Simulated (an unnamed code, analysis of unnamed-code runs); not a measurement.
# Al2O3 (R-3c): Y_Al, q = +1

Aim: the structure, spin and electronic states of Y_Al in Al2O3 (R-3c) with charge +1. The model is a cell of 80 host atoms with 1 Al taken out and 1 Y put in.

Program: the unnamed code. Level of theory: plane-wave PAW DFT, PBE; relaxation and single points of a defect supercell at fixed charge in a uniform background. Results are calculated unless marked as measured.

## 1. Set-up

The cell holds 80 atoms: 31 Al, 1 Y and 48 O. Its edges and angles: a = 10.361 Å, b = 10.361 Å, c = 10.361 Å, α = 55.3°, β = 55.3°, γ = 55.3°. It derives from Al2O3 (space group R-3c). Nearest the centre at fractional (0.426, 0.426, 0.426): Y2 at 0.00 Å, O49 at 1.87 Å, O26 at 1.87 Å, O20 at 1.87 Å, O18 at 1.99 Å, O25 at 1.99 Å, O47 at 1.99 Å, Al1 at 2.68 Å. The cell carries charge +1.

Screening for the image-charge correction: ε∞ = (3.29, 3.29, 3.26), ε0 = (9.66, 9.66, 11.75), from a response run on this crystal (DFPT, PBEsol) at that run's own cell.

The cell's shortest repeat is 9.6 Å.

Spin is on, and the cell's moment is fixed at 1 μB.

## 2. Geometry, PBE

Random displacements of about 0.05 Å break the site symmetry at the start, so that the relaxation can reach a distorted minimum if there is one. Forces are taken at the zone centre alone. The cell holds 1 electron fewer than the neutral one, with a uniform background that keeps it neutral on the whole. The electron count is odd, so at least one spin is unpaired; this run locks the moment at 1 μB.

qp1_M1.relax_smeared/input.yaml

```yaml
crystal:
  lattice:
    - [4.80788353, 2.77583285, 8.7484142]
    - [-4.80788353, 2.77583285, 8.7484142]
    - [0.0, -5.5516657, 8.7484142]
  atoms:
    - { symbol: Al, position: [0.32394385, 0.32394385, 0.32394385] }
    - { symbol: "Y", position: [0.42605615, 0.42605615, 0.42605615] }
    - { symbol: Al, position: [0.07394385, 0.07394385, 0.07394385] }
    - { symbol: Al, position: [0.17605615, 0.17605615, 0.17605615] }
    - { symbol: O, position: [0.22192543, 0.02807457, 0.375] }
    - { symbol: O, position: [0.47192543, 0.125, 0.27807457] }
    - { symbol: O, position: [0.02807457, 0.375, 0.22192543] }
    - { symbol: O, position: [0.375, 0.22192543, 0.02807457] }
    - { symbol: O, position: [0.125, 0.27807457, 0.47192543] }
    - { symbol: O, position: [0.27807457, 0.47192543, 0.125] }
    - { symbol: Al, position: [0.32394385, 0.32394385, 0.82394385] }
    - { symbol: Al, position: [0.42605615, 0.42605615, 0.92605615] }
    - { symbol: Al, position: [0.07394385, 0.07394385, 0.57394385] }
    - { symbol: Al, position: [0.17605615, 0.17605615, 0.67605615] }
    - { symbol: O, position: [0.22192543, 0.02807457, 0.875] }
    - { symbol: O, position: [0.47192543, 0.125, 0.77807457] }
    - { symbol: O, position: [0.02807457, 0.375, 0.72192543] }
    - { symbol: O, position: [0.375, 0.22192543, 0.52807457] }
    - { symbol: O, position: [0.125, 0.27807457, 0.97192543] }
    - { symbol: O, position: [0.27807457, 0.47192543, 0.625] }
    - { symbol: Al, position: [0.32394385, 0.82394385, 0.32394385] }
    - { symbol: Al, position: [0.42605615, 0.92605615, 0.42605615] }
    - { symbol: Al, position: [0.07394385, 0.57394385, 0.07394385] }
    - { symbol: Al, position: [0.17605615, 0.67605615, 0.17605615] }
    - { symbol: O, position: [0.22192543, 0.52807457, 0.375] }
    - { symbol: O, position: [0.47192543, 0.625, 0.27807457] }
    - { symbol: O, position: [0.02807457, 0.875, 0.22192543] }
    - { symbol: O, position: [0.375, 0.72192543, 0.02807457] }
    - { symbol: O, position: [0.125, 0.77807457, 0.47192543] }
    - { symbol: O, position: [0.27807457, 0.97192543, 0.125] }
    - { symbol: Al, position: [0.32394385, 0.82394385, 0.82394385] }
    - { symbol: Al, position: [0.42605615, 0.92605615, 0.92605615] }
    - { symbol: Al, position: [0.07394385, 0.57394385, 0.57394385] }
    - { symbol: Al, position: [0.17605615, 0.67605615, 0.67605615] }
    - { symbol: O, position: [0.22192543, 0.52807457, 0.875] }
    - { symbol: O, position: [0.47192543, 0.625, 0.77807457] }
    - { symbol: O, position: [0.02807457, 0.875, 0.72192543] }
    - { symbol: O, position: [0.375, 0.72192543, 0.52807457] }
    - { symbol: O, position: [0.125, 0.77807457, 0.97192543] }
    - { symbol: O, position: [0.27807457, 0.97192543, 0.625] }
    - { symbol: Al, position: [0.82394385, 0.32394385, 0.32394385] }
    - { symbol: Al, position: [0.92605615, 0.42605615, 0.42605615] }
    - { symbol: Al, position: [0.57394385, 0.07394385, 0.07394385] }
    - { symbol: Al, position: [0.67605615, 0.17605615, 0.17605615] }
    - { symbol: O, position: [0.72192543, 0.02807457, 0.375] }
    - { symbol: O, position: [0.97192543, 0.125, 0.27807457] }
    - { symbol: O, position: [0.52807457, 0.375, 0.22192543] }
    - { symbol: O, position: [0.875, 0.22192543, 0.02807457] }
    - { symbol: O, position: [0.625, 0.27807457, 0.47192543] }
    - { symbol: O, position: [0.77807457, 0.47192543, 0.125] }
    - { symbol: Al, position: [0.82394385, 0.32394385, 0.82394385] }
    - { symbol: Al, position: [0.92605615, 0.42605615, 0.92605615] }
    - { symbol: Al, position: [0.57394385, 0.07394385, 0.57394385] }
    - { symbol: Al, position: [0.67605615, 0.17605615, 0.67605615] }
    - { symbol: O, position: [0.72192543, 0.02807457, 0.875] }
    - { symbol: O, position: [0.97192543, 0.125, 0.77807457] }
    - { symbol: O, position: [0.52807457, 0.375, 0.72192543] }
    - { symbol: O, position: [0.875, 0.22192543, 0.52807457] }
    - { symbol: O, position: [0.625, 0.27807457, 0.97192543] }
    - { symbol: O, position: [0.77807457, 0.47192543, 0.625] }
    - { symbol: Al, position: [0.82394385, 0.82394385, 0.32394385] }
    - { symbol: Al, position: [0.92605615, 0.92605615, 0.42605615] }
    - { symbol: Al, position: [0.57394385, 0.57394385, 0.07394385] }
    - { symbol: Al, position: [0.67605615, 0.67605615, 0.17605615] }
    - { symbol: O, position: [0.72192543, 0.52807457, 0.375] }
    - { symbol: O, position: [0.97192543, 0.625, 0.27807457] }
    - { symbol: O, position: [0.52807457, 0.875, 0.22192543] }
    - { symbol: O, position: [0.875, 0.72192543, 0.02807457] }
    - { symbol: O, position: [0.625, 0.77807457, 0.47192543] }
    - { symbol: O, position: [0.77807457, 0.97192543, 0.125] }
    - { symbol: Al, position: [0.82394385, 0.82394385, 0.82394385] }
    - { symbol: Al, position: [0.92605615, 0.92605615, 0.92605615] }
    - { symbol: Al, position: [0.57394385, 0.57394385, 0.57394385] }
    - { symbol: Al, position: [0.67605615, 0.67605615, 0.67605615] }
    - { symbol: O, position: [0.72192543, 0.52807457, 0.875] }
    - { symbol: O, position: [0.97192543, 0.625, 0.77807457] }
    - { symbol: O, position: [0.52807457, 0.875, 0.72192543] }
    - { symbol: O, position: [0.875, 0.72192543, 0.52807457] }
    - { symbol: O, position: [0.625, 0.77807457, 0.97192543] }
    - { symbol: O, position: [0.77807457, 0.97192543, 0.625] }
  host:
    repeats: [2, 2, 2]
    atoms:
      - { symbol: Al, position: [0.64788771, 0.64788771, 0.64788771] }
      - { symbol: Al, position: [0.85211229, 0.85211229, 0.85211229] }
      # ... 8 more atoms of the perfect host
total_charge: 1
basis:
  ecutwfc: 420
  xc_grid: 2
hamiltonian:
  xc: pbe
  pseudopotentials: { kind: paw, paw: { folder: soft_1 } }
kpoints:
  mp_grid: { grid: [1, 1, 1] }
magnetization:
  spin_polarized: true
  initial_magnetization: 1
  spin_locking: { lock_magnetization: hard }
scf:
  occupations: { method: fermi_dirac, width: 0.01 }
  max_iter: 80
output:
  forces: true
  charged_corrections:
    epsilon: [3.29, 3.29, 3.26]
    static_epsilon: [9.66, 9.66, 11.75]
    defect_position: [0.426056, 0.426056, 0.426056]
relax:
  f_tol: 0.01
  max_steps: 80
  random_displacement: { amplitude: 0.05, seed: 468 }
checkpoint:
  write: "../qp1_M1.relax_smeared.run"
  compress: false
  write_wavefunctions: true
  write_every: 100000
```

Launch:

```
$ dft run input.yaml --threads 4 --pin off --max-ram 7536MiB --backend cpu --events-out ev --progress --plain --runs-dir out
```

Numbers of over 12 decimals in the logs are rounded to 6 here.

What it wrote:

```text
[... repeated set-up lines and file paths are left out, and long positions are rounded to six places ...]
Engine: dft, aarch64-unknown-linux-gnu
Pseudopotentials: kind: paw
Pseudopotential: Al, paw, valence charge 3, recommended cutoff 420 eV (normal), soft_1/Al.paw
Pseudopotential: Y, paw, valence charge 11, recommended cutoff 420 eV (normal), soft_1/Y.paw
Pseudopotential: O, paw, valence charge 6, recommended cutoff 420 eV (normal), soft_1/O.paw
Functional definition: PBE
  parameter kappa = 0.804
  parameter beta = 0.066725
  exchange = pbe_x(kappa = kappa, mu = beta*pi^2/3)
  correlation = pbe_c(beta = beta)
Crystal: 80 atoms, lattice volume = 700.532 Å³
Basis set: ecut = 420 eV, 13721 PW (Γ), exchange–correlation on 144×144×144 points (8 copies of the dense FFT grid, shifted against one another)
Bands: 276, of which v1, the nominal top of the filled ones, is band 196 counted from 1 (195 counted from 0)
Symmetry: 1 space group operations
k-points: 1
Non-local potential: Al, projectors of the file, l = 0: 2, l = 1: 2, l = 2: 1
Non-local potential: Y, projectors of the file, l = 0: 3, l = 1: 2, l = 2: 2, l = 3: 1
Non-local potential: O, projectors of the file, l = 0: 2, l = 1: 2, l = 2: 1
PAW form: soft (Blöchl's): semilocal exchange-correlation on the pseudo side does not see the compensation charge
PAW one-centre angular grid: Al, 110 points (default); XC on 64 Gauss nodes
PAW one-centre angular grid: Y, 590 points (default); XC on 64 Gauss nodes
PAW one-centre angular grid: O, 110 points (default); XC on 64 Gauss nodes
Initial density: superposition of atomic densities (chi_scale 0.1, normalization cell, long waves kept (reshape's long-wave potential 0.27 eV rms))
Starting moments: Σ|m| = 1 μB on 80 of 80 sites
Initial wavefunctions: pseudopotential atomic-orbital guess
Functional: x = pbe(κ = 0.804, μ = 0.219515), c = pbe(β = 0.066725)
SCF iter   1: F=—  HF=-47632.155526 eV  |F-HF|=—  |Δ(HF+E_count)|=         —  Δρ=4.51e-2 (↑4.51e-2 ↓4.39e-2)  dr2=7.82e1  dr2_m=2.86e-2  M=1.000 μB ∫|m|=1.003 μB  β_m=0.30  ethr=3.10e-3  ⟨swp⟩=6.0  Hψ=2360  notcnv=0  defer=84
preconditioner: auto → Resta (q_TF=auto, 2.476 Å⁻¹)  ε∞=3.8  [insulator: Δε(μ)=0.023 eV  Ē_g=16.372 eV  σ=0.010 eV  W_gap=0.51  n_scr=174 (ndim 8)  ℏωp=27.5 eV  f_vac=0.000  D(μ)=40.00/eV (n_scr^D=398)  ε∞_Penn≈3.8]
spin=Collinear: Resta preconditioning applied to the charge; magnetization (m = ρ↑ − ρ↓) channel mixes plain (no charge-response kernel on spin).
SCF iter   2: F=—  HF=-47747.036271 eV  |F-HF|=—  |Δ(HF+E_count)|=    1.15e2  Δρ=3.03e-2 (↑3.03e-2 ↓2.95e-2)  dr2=3.53e1  dr2_m=1.30e-2  M=1.000 μB ∫|m|=1.010 μB  β_m=0.60  ethr=3.10e-3  ⟨swp⟩=3.0  Hψ=1040  notcnv=0  defer=152
SCF iter   3: F=—  HF=-47866.139240 eV  |F-HF|=—  |Δ(HF+E_count)|=    1.19e2  Δρ=1.30e-2 (↑9.41e-3 ↓1.30e-2)  dr2=2.19e0  dr2_m=1.19e-1  M=1.000 μB ∫|m|=1.115 μB  β_m=0.80  ethr=3.10e-3  ⟨swp⟩=3.0  Hψ=1044  notcnv=0  defer=152
SCF iter   4: F=—  HF=-47867.744375 eV  |F-HF|=—  |Δ(HF+E_count)|=    1.61e0  Δρ=4.35e-3 (↑4.35e-3 ↓3.97e-3)  dr2=6.23e-1  dr2_m=9.01e-3  M=1.000 μB ∫|m|=1.087 μB  β_m=0.90  ethr=5.60e-4  ⟨swp⟩=2.5  Hψ=1034  notcnv=0  defer=152
SCF iter   5: F=—  HF=-47867.721831 eV  |F-HF|=—  |Δ(HF+E_count)|=   2.25e-2  Δρ=1.82e-3 (↑1.48e-3 ↓1.82e-3)  dr2=1.72e-1  dr2_m=3.72e-3  M=1.000 μB ∫|m|=1.083 μB  β_m=0.93  ethr=1.59e-4  ⟨swp⟩=3.5  Hψ=859  notcnv=0  defer=152
SCF iter   6: F=—  HF=-47867.711880 eV  |F-HF|=—  |Δ(HF+E_count)|=         —  Δρ=3.24e-3 (↑7.38e-4 ↓3.24e-3)  dr2=7.76e-2  dr2_m=1.69e-2  M=1.000 μB ∫|m|=1.078 μB  β_m=0.93  ethr=4.41e-5  ⟨swp⟩=6.0  Hψ=814  notcnv=0  defer=152
Mixer restart at iter 6: flushing history
SCF iter   7: F=—  HF=-47867.729656 eV  |F-HF|=—  |Δ(HF+E_count)|=   1.78e-2  Δρ=1.37e-3 (↑1.18e-3 ↓1.37e-3)  dr2=2.76e-2  dr2_m=2.73e-4  M=1.000 μB ∫|m|=1.077 μB  β_m=0.79  ethr=1.98e-5  ⟨swp⟩=5.5  Hψ=1009  notcnv=0  defer=151
SCF iter   8: F=—  HF=-47867.732245 eV  |F-HF|=—  |Δ(HF+E_count)|=   2.59e-3  Δρ=3.11e-4 (↑1.24e-4 ↓3.11e-4)  dr2=1.08e-3  dr2_m=1.48e-4  M=1.000 μB ∫|m|=1.077 μB  β_m=0.82  ethr=7.06e-6  ⟨swp⟩=4.0  Hψ=1000  notcnv=0  defer=150
SCF iter   9: F=—  HF=-47867.732375 eV  |F-HF|=—  |Δ(HF+E_count)|=   1.30e-4  Δρ=1.04e-4 (↑5.00e-5 ↓1.04e-4)  dr2=1.22e-4  dr2_m=1.41e-5  M=1.000 μB ∫|m|=1.078 μB  β_m=0.91  ethr=2.77e-7  ⟨swp⟩=2.0  Hψ=894  notcnv=0  defer=150
SCF iter  10: F=—  HF=-47867.732435 eV  |F-HF|=—  |Δ(HF+E_count)|=   6.02e-5  Δρ=4.22e-5 (↑4.22e-5 ↓4.04e-5)  dr2=2.81e-5  dr2_m=1.06e-7  M=1.000 μB ∫|m|=1.078 μB  β_m=0.84  ethr=3.11e-8  ⟨swp⟩=2.0  Hψ=939  notcnv=0  defer=150
SCF iter  11: F=—  HF=-47867.732440 eV  |F-HF|=—  |Δ(HF+E_count)|=   5.14e-6  Δρ=1.70e-5 (↑7.20e-6 ↓1.70e-5)  dr2=2.31e-6  dr2_m=4.81e-7  M=1.000 μB ∫|m|=1.078 μB  β_m=0.86  ethr=7.20e-9  ⟨swp⟩=2.0  Hψ=938  notcnv=0  defer=150
SCF iter  12: F=—  HF=-47867.732442 eV  |F-HF|=—  |Δ(HF+E_count)|=   1.47e-6  Δρ=9.25e-6 (↑2.55e-6 ↓9.25e-6)  dr2=6.80e-7  dr2_m=1.40e-7  M=1.000 μB ∫|m|=1.078 μB  β_m=0.93  ethr=5.90e-10  ⟨swp⟩=2.0  Hψ=942  notcnv=0  defer=150
SCF iter  13: F=—  HF=-47867.732442 eV  |F-HF|=—  |Δ(HF+E_count)|=   2.61e-7  Δρ=2.61e-6 (↑2.19e-6 ↓2.61e-6)  dr2=9.87e-8  dr2_m=1.21e-9  M=1.000 μB ∫|m|=1.078 μB  β_m=0.80  ethr=1.74e-10  ⟨swp⟩=2.0  Hψ=942  notcnv=0  defer=150
SCF iter  14: F=—  HF=-47867.732442 eV  |F-HF|=—  |Δ(HF+E_count)|=   2.72e-8  Δρ=6.39e-6 (↑3.99e-7 ↓6.39e-6)  dr2=3.35e-7  dr2_m=6.52e-8  M=1.000 μB ∫|m|=1.078 μB  β_m=0.90  ethr=2.52e-11  ⟨swp⟩=1.0  Hψ=1500  notcnv=0
SCF iter  15: F=-47867.732442 eV  HF=-47867.732442 eV  |F-HF|=3.57e-8  |Δ(HF+E_count)|=   6.71e-9  Δρ=2.24e-6 (↑1.76e-7 ↓2.24e-6)  dr2=4.34e-8  dr2_m=7.47e-9  M=1.000 μB ∫|m|=1.078 μB  ethr=2.52e-11  ⟨swp⟩=2.0  Hψ=754  notcnv=0
SCF 1 converged in 15 iterations: F = -47867.732442 eV  dr2 = 4.34e-8
  greatest PAW one-centre occupation: 0.996 electrons in one spin orbital (limit 2), on the Y atom at site 1 (counted from 0), in its partial waves of l = 0
relax step   1: F+E_penalty+E_count = -47867.73244176 eV  Δ(F+E_penalty+E_count) = +0.000e0 eV  max|allowed force component| = 8.018e0 eV/Å  Δτ_max = 0.0000 Å  (15 SCF iters, dr2 threshold 2.50e-6 eV, accepted)
[... the SCF cycles and remarks between the steps are left out from here to the last step ...]
relax step   2: F+E_penalty+E_count = -47873.38614011 eV  Δ(F+E_penalty+E_count) = -5.654e0 eV  max|allowed force component| = 2.184e0 eV/Å  Δτ_max = 0.1953 Å  (8 SCF iters, dr2 threshold 1.00e-4 eV, accepted)
relax step   3: F+E_penalty+E_count = -47874.63387025 eV  Δ(F+E_penalty+E_count) = -1.248e0 eV  max|allowed force component| = 8.818e-1 eV/Å  Δτ_max = 0.2000 Å  (11 SCF iters, dr2 threshold 1.00e-4 eV, accepted)
relax step   4: F+E_penalty+E_count = -47874.85740953 eV  Δ(F+E_penalty+E_count) = -2.235e-1 eV  max|allowed force component| = 1.501e-1 eV/Å  Δτ_max = 0.0550 Å  (9 SCF iters, dr2 threshold 5.77e-5 eV, accepted)
relax step   5: F+E_penalty+E_count = -47874.86571642 eV  Δ(F+E_penalty+E_count) = -8.307e-3 eV  max|allowed force component| = 1.184e-1 eV/Å  Δτ_max = 0.0230 Å  (12 SCF iters, dr2 threshold 1.41e-6 eV, accepted)
relax step   6: F+E_penalty+E_count = -47874.86895844 eV  Δ(F+E_penalty+E_count) = -3.242e-3 eV  max|allowed force component| = 4.037e-2 eV/Å  Δτ_max = 0.0088 Å  (10 SCF iters, dr2 threshold 8.76e-7 eV, accepted)
relax step   7: F+E_penalty+E_count = -47874.86837348 eV  Δ(F+E_penalty+E_count) = +5.850e-4 eV  max|allowed force component| = 1.070e-1 eV/Å  Δτ_max = 0.0148 Å  (12 SCF iters, dr2 threshold 1.89e-7 eV, rejected (line search))
relax step   8: F+E_penalty+E_count = -47874.86902399 eV  Δ(F+E_penalty+E_count) = -6.555e-5 eV  max|allowed force component| = 3.435e-2 eV/Å  Δτ_max = 0.0052 Å  (12 SCF iters, accepted)
relax step   9: F+E_penalty+E_count = -47874.86948407 eV  Δ(F+E_penalty+E_count) = -4.601e-4 eV  max|allowed force component| = 8.976e-3 eV/Å  Δτ_max = 0.0057 Å  (14 SCF iters, dr2 threshold 1.37e-7 eV, accepted)
iter 1 solved again at ethr=1.00e-12 eV; its pass at ethr=3.10e-3 eV (dr2=7.19e-11 eV) is discarded
SCF iter   1: F=—  HF=-47874.869484 eV  |F-HF|=—  |Δ(HF+E_count)|=         —  Δρ=4.20e-8 (↑3.54e-8 ↓4.20e-8)  dr2=4.53e-11  dr2_m=2.10e-12  M=1.000 μB ∫|m|=1.085 μB  β_m=0.65  ethr=1.00e-12  ⟨swp⟩=3.0  Hψ=2047  notcnv=0  defer=152
SCF iter   2: F=-47874.869484 eV  HF=-47874.869484 eV  |F-HF|=2.91e-11  |Δ(HF+E_count)|=  7.28e-12  Δρ=6.17e-8 (↑1.25e-8 ↓6.17e-8)  dr2=3.75e-11  dr2_m=5.54e-12  M=1.000 μB ∫|m|=1.085 μB  ethr=1.00e-12  ⟨swp⟩=1.0  Hψ=1112  notcnv=0
SCF 10 converged in 2 iterations: F = -47874.869484 eV  dr2 = 3.75e-11
relax step  10: F+E_penalty+E_count = -47874.86948407 eV  Δ(F+E_penalty+E_count) = -1.455e-11 eV  max|allowed force component| = 8.978e-3 eV/Å  Δτ_max = 0.0000 Å  (2 SCF iters, accepted)
NSCF: frozen V_eff on 1 k-points
the band table was solved once a step of the walk had ended and its energy, with any forces and stress, was formed, with the checks that follow a solve (2629 applications of the Hamiltonian). They found nothing against the state; [...]
SCF converged after 2 iterations
Magnetization: 1.0000 μB (196.0000 up, 195.0000 down)
Absolute magnetization: 1.0854 μB (∫|ρ↑−ρ↓|, with the PAW one-centre terms)
Spin contamination: 0.0005 ħ² per cell (⟨S²⟩ above its minimum at these occupations)
Per-site moments (μB) at R_I (Å): [(-0.000377991, 0.773903), (0.00978484, 0.858153), (-0.000141487, 0.772620), [... 77 left out ...]
Free energy (F): -47874.869484 eV
Harris-Foulkes:  -47874.869484 eV  (|F-HF|=2.91e-11)
Internal energy: -47874.855699 eV  (E = F + TS)
E sigma→0 (E₀):  -47874.862592 eV
Entropy (-TS):   -0.013785 eV (-0.172 meV/atom)
Fermi energy:    7.750646 (↑ 10.599415, ↓ 7.750645) eV
--- Per-component energies (eV) ---
  E_band       = 387.882288
  E_kinetic    = 9390.096691
  E_local      = -16351.504204  (includes V_loc(G=0)·N_el)
  E_nonlocal   = 2820.542060
  E_hartree    = 6197.093423
  E_xc         = -4864.203992
  E_vxc        = -5605.976640  (∫ρ·V_xc dr)
  E_paw        = -25204.073233  (= ΣΔE_a)
  E_vpaw       = -2259.500426  (= ΣTr[D̂ρ^β])
  E_aug_tail   = 0.037954  (compensation charges beyond the density's cutoff)
  E_ewald      = -19862.844399
  E_smearing   = -0.013785  (= −TS)
  E_closure    = 0.000000  (closes the sum)
  E_deformation_potential = 18.542992  (in the stress; not in F)
  Σ components = -47874.869484   (vs F -47874.869484, Δ=0.00e0)
--- Forces (eV/Å), atoms counted from 1 ---
  atom   1  Al    -0.00086110    -0.00299301    -0.00015604
  atom   2  Y     -0.00355033    -0.00034542    -0.00012330
  [... 15 atoms left out ...]
  atom  18  O     -0.00190880    -0.00221248     0.00065532
  [... 1 atom left out ...]
  atom  20  O     -0.00105810    -0.00298929     0.00061370
  [... 4 atoms left out ...]
  atom  25  O      0.00234718    -0.00191346     0.00107401
  atom  26  O     -0.00406720    -0.00284389    -0.00145066
  [... 6 atoms left out ...]
  atom  33  Al    -0.00071653     0.00265293    -0.00297964
  [... 13 atoms left out ...]
  atom  47  O      0.00128420    -0.00415016    -0.00295671
  [... 1 atom left out ...]
  atom  49  O      0.00524929     0.00011802     0.00161429
  [... 13 atoms left out ...]
  atom  63  Al    -0.00164651     0.00343041     0.00668441
  [... 17 atoms left out ...]
  max |Σ_I F_I| component: 1.13e-6 eV/Å
--- Charged-cell corrections in eV (Makov–Payne, q = +1.000 e, ε = [9.660, 9.660, 11.750]) ---
  F (periodic)     = -47874.869484  (uncorrected; the corrections below are reported, never added to it)
  E_corr1          = +0.227064  (monopole, q²α_M/2ε̄L, of the cell on which ε is isotropic)
  F Makov-Payne    = -47874.642420  (F + E_corr1; no measured alignment; for a localised charge, not one spread in a band: unchecked)
  no potential alignment in this run, which stands beside a crystal: run the host's input off dft write-host-input, and read the two finished runs by dft place-levels (neither reads a slab, a wire or a sheet, whose cell leaves a vacuum)
--- Band table (eV) ---
  k-point 0 ↑: bands = ["-31.3723", "-12.6454", "-12.6338", "-12.1602", [... 268 left out ...] "20.3940", "20.4481", "20.5459", "20.5465"]
  k-point 0 ↓: bands = ["-31.3608", "-12.6038", "-12.5961", "-12.1423", [... 268 left out ...] "20.3985", "20.4548", "20.5511", "20.5520"]
--- Relaxed structure (10 steps of the walk, 9 accepted, 0 SCFs on fresh bases) ---
  F+E_penalty+E_count = -47874.86948407 eV   max|allowed force component| = 8.978e-3 eV/Å
  atoms:
    - { symbol: Al, position: [0.324725, 0.324912, 0.324834] }
    - { symbol: Y, position: [0.437793, 0.437361, 0.437426] }
    [... 15 atoms left out ...]
    - { symbol: O, position: [0.378819, 0.209638, 0.529559] }
    [... 1 atom left out ...]
    - { symbol: O, position: [0.245305, 0.473218, 0.659982] }
    [... 4 atoms left out ...]
    - { symbol: O, position: [0.209471, 0.529648, 0.378947] }
    - { symbol: O, position: [0.472828, 0.660363, 0.245249] }
    [... 6 atoms left out ...]
    - { symbol: Al, position: [0.063509, 0.575319, 0.579142] }
    [... 13 atoms left out ...]
    - { symbol: O, position: [0.529378, 0.379028, 0.209538] }
    [... 1 atom left out ...]
    - { symbol: O, position: [0.660383, 0.244793, 0.473307] }
    [... 13 atoms left out ...]
    - { symbol: Al, position: [0.575081, 0.579009, 0.063489] }
    [... 17 atoms left out ...]
```

Elapsed: 2.8 min, on 4 threads of Arm Neoverse V1, shared host; peak memory 1.5 GiB; 11 min of CPU time.

Step by step:

```tsv
step	energy less that of the first step (eV)	largest force component (eV/Å)
1	0.0000	8.0180
2	-5.6537	2.1838
3	-6.9014	0.8818
4	-7.1250	0.1501
5	-7.1333	0.1184
6	-7.1365	0.0404
7	-7.1359	0.1070
8	-7.1366	0.0343
9	-7.1370	0.0090
10	-7.1370	0.0090
```

Relaxation step 7 was tried and not accepted.

The atoms that moved most (Å, from the sites as typed, ahead of the random displacement):

```tsv
atom	dx	dy	dz	length
O49	0.331	-0.001	0.032	0.333
O26	-0.165	0.284	0.031	0.329
O20	-0.163	-0.281	0.032	0.326
Y2	0.003	0.001	0.302	0.302
O47	-0.012	0.084	-0.060	0.104
O18	0.078	-0.031	-0.060	0.103
O25	-0.067	-0.052	-0.059	0.103
Al41	0.072	0.047	0.039	0.095
```

The largest force component ends at 0.0090 eV/Å, within the tolerance of 0.01 eV/Å. The energy fell by 7.14 eV, counted from the randomly displaced start.

Neighbours of Y2 at the end:

```tsv
atom	distance (Å)
O20	2.080
O26	2.080
O49	2.081
O47	2.294
O18	2.294
O25	2.297
Al1	2.958
Al63	2.969
Al53	2.970
Al33	2.972
```

(Part 1 of 2 ends here.)

[Logs are printed without paths, hosts, clocks, repeated set-up lines and the standing remarks that a program may print on its own settings, such as how far it seeks lower states.]

[Hosts, paths, dates, database ids (printed as entryN), source tags and the programs' standing remarks are cut or masked in the printed files.]

[A defect's name tells the site on which it was built; relaxed atoms can leave that site.]

[For some hosts the program warned that the k-mesh of the response run may be too coarse for force constants and the static dielectric constant; such warnings are not shown here.]
